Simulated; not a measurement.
# Calculated records

```cif
data_tife
_symmetry_space_group_name_H-M 'Pm-3m'
_symmetry_Int_Tables_number 221
_cell_length_a 2.9161
_cell_length_b 2.9161
_cell_length_c 2.9161
_cell_angle_alpha 90.000
_cell_angle_beta 90.000
_cell_angle_gamma 90.000
_cell_volume 24.80
loop_
_atom_site_label
_atom_site_type_symbol
_atom_site_symmetry_multiplicity
_atom_site_Wyckoff_symbol
_atom_site_fract_x
_atom_site_fract_y
_atom_site_fract_z
_atom_site_occupancy
Ti1 Ti 1 b 0.50000 0.50000 0.50000 1
Fe1 Fe 1 a 0.00000 0.00000 0.00000 1
_calc_subject 'TiFe (Pm-3m): relaxing the cell for a phonon run'
_calc_method 'DFT PBEsol, scalar-relativistic, plane waves, PAW; PAW set soft_1'
_calc_program 'unnamed code'
_calc_settings_of_one_run 'cutoff 420 eV, 16×16×16 k-mesh, Methfessel-Paxton occupations, smearing width 0.2 eV, PAW set soft 1'
_calc_cost '4 runs, 17 s in all on 4 threads of Arm Neoverse N1, shared host (the runs of this entry)'
_calc_notes 'This run has no spin polarisation, although Fe can carry a moment. The runs are without spin polarisation, although Fe often carries a moment. The PAW files were made for PBE and serve the other functionals too.'
_calc_space_group_after_relaxation_within_0p01_a 'Pm-3m'
_calc_lattice_constant_a '2.916 Å'
_calc_lattice_constant_b '2.916 Å'
_calc_lattice_constant_c '2.916 Å'
_calc_volume_per_atom '12.4 Å³'
```

[Logs are printed without paths, hosts, clocks, repeated set-up lines and the standing remarks that a program may print on its own settings, such as how far it seeks lower states.]

[Hosts, paths, dates, database ids (printed as entryN), source tags and the programs' standing remarks are cut or masked in the printed files.]
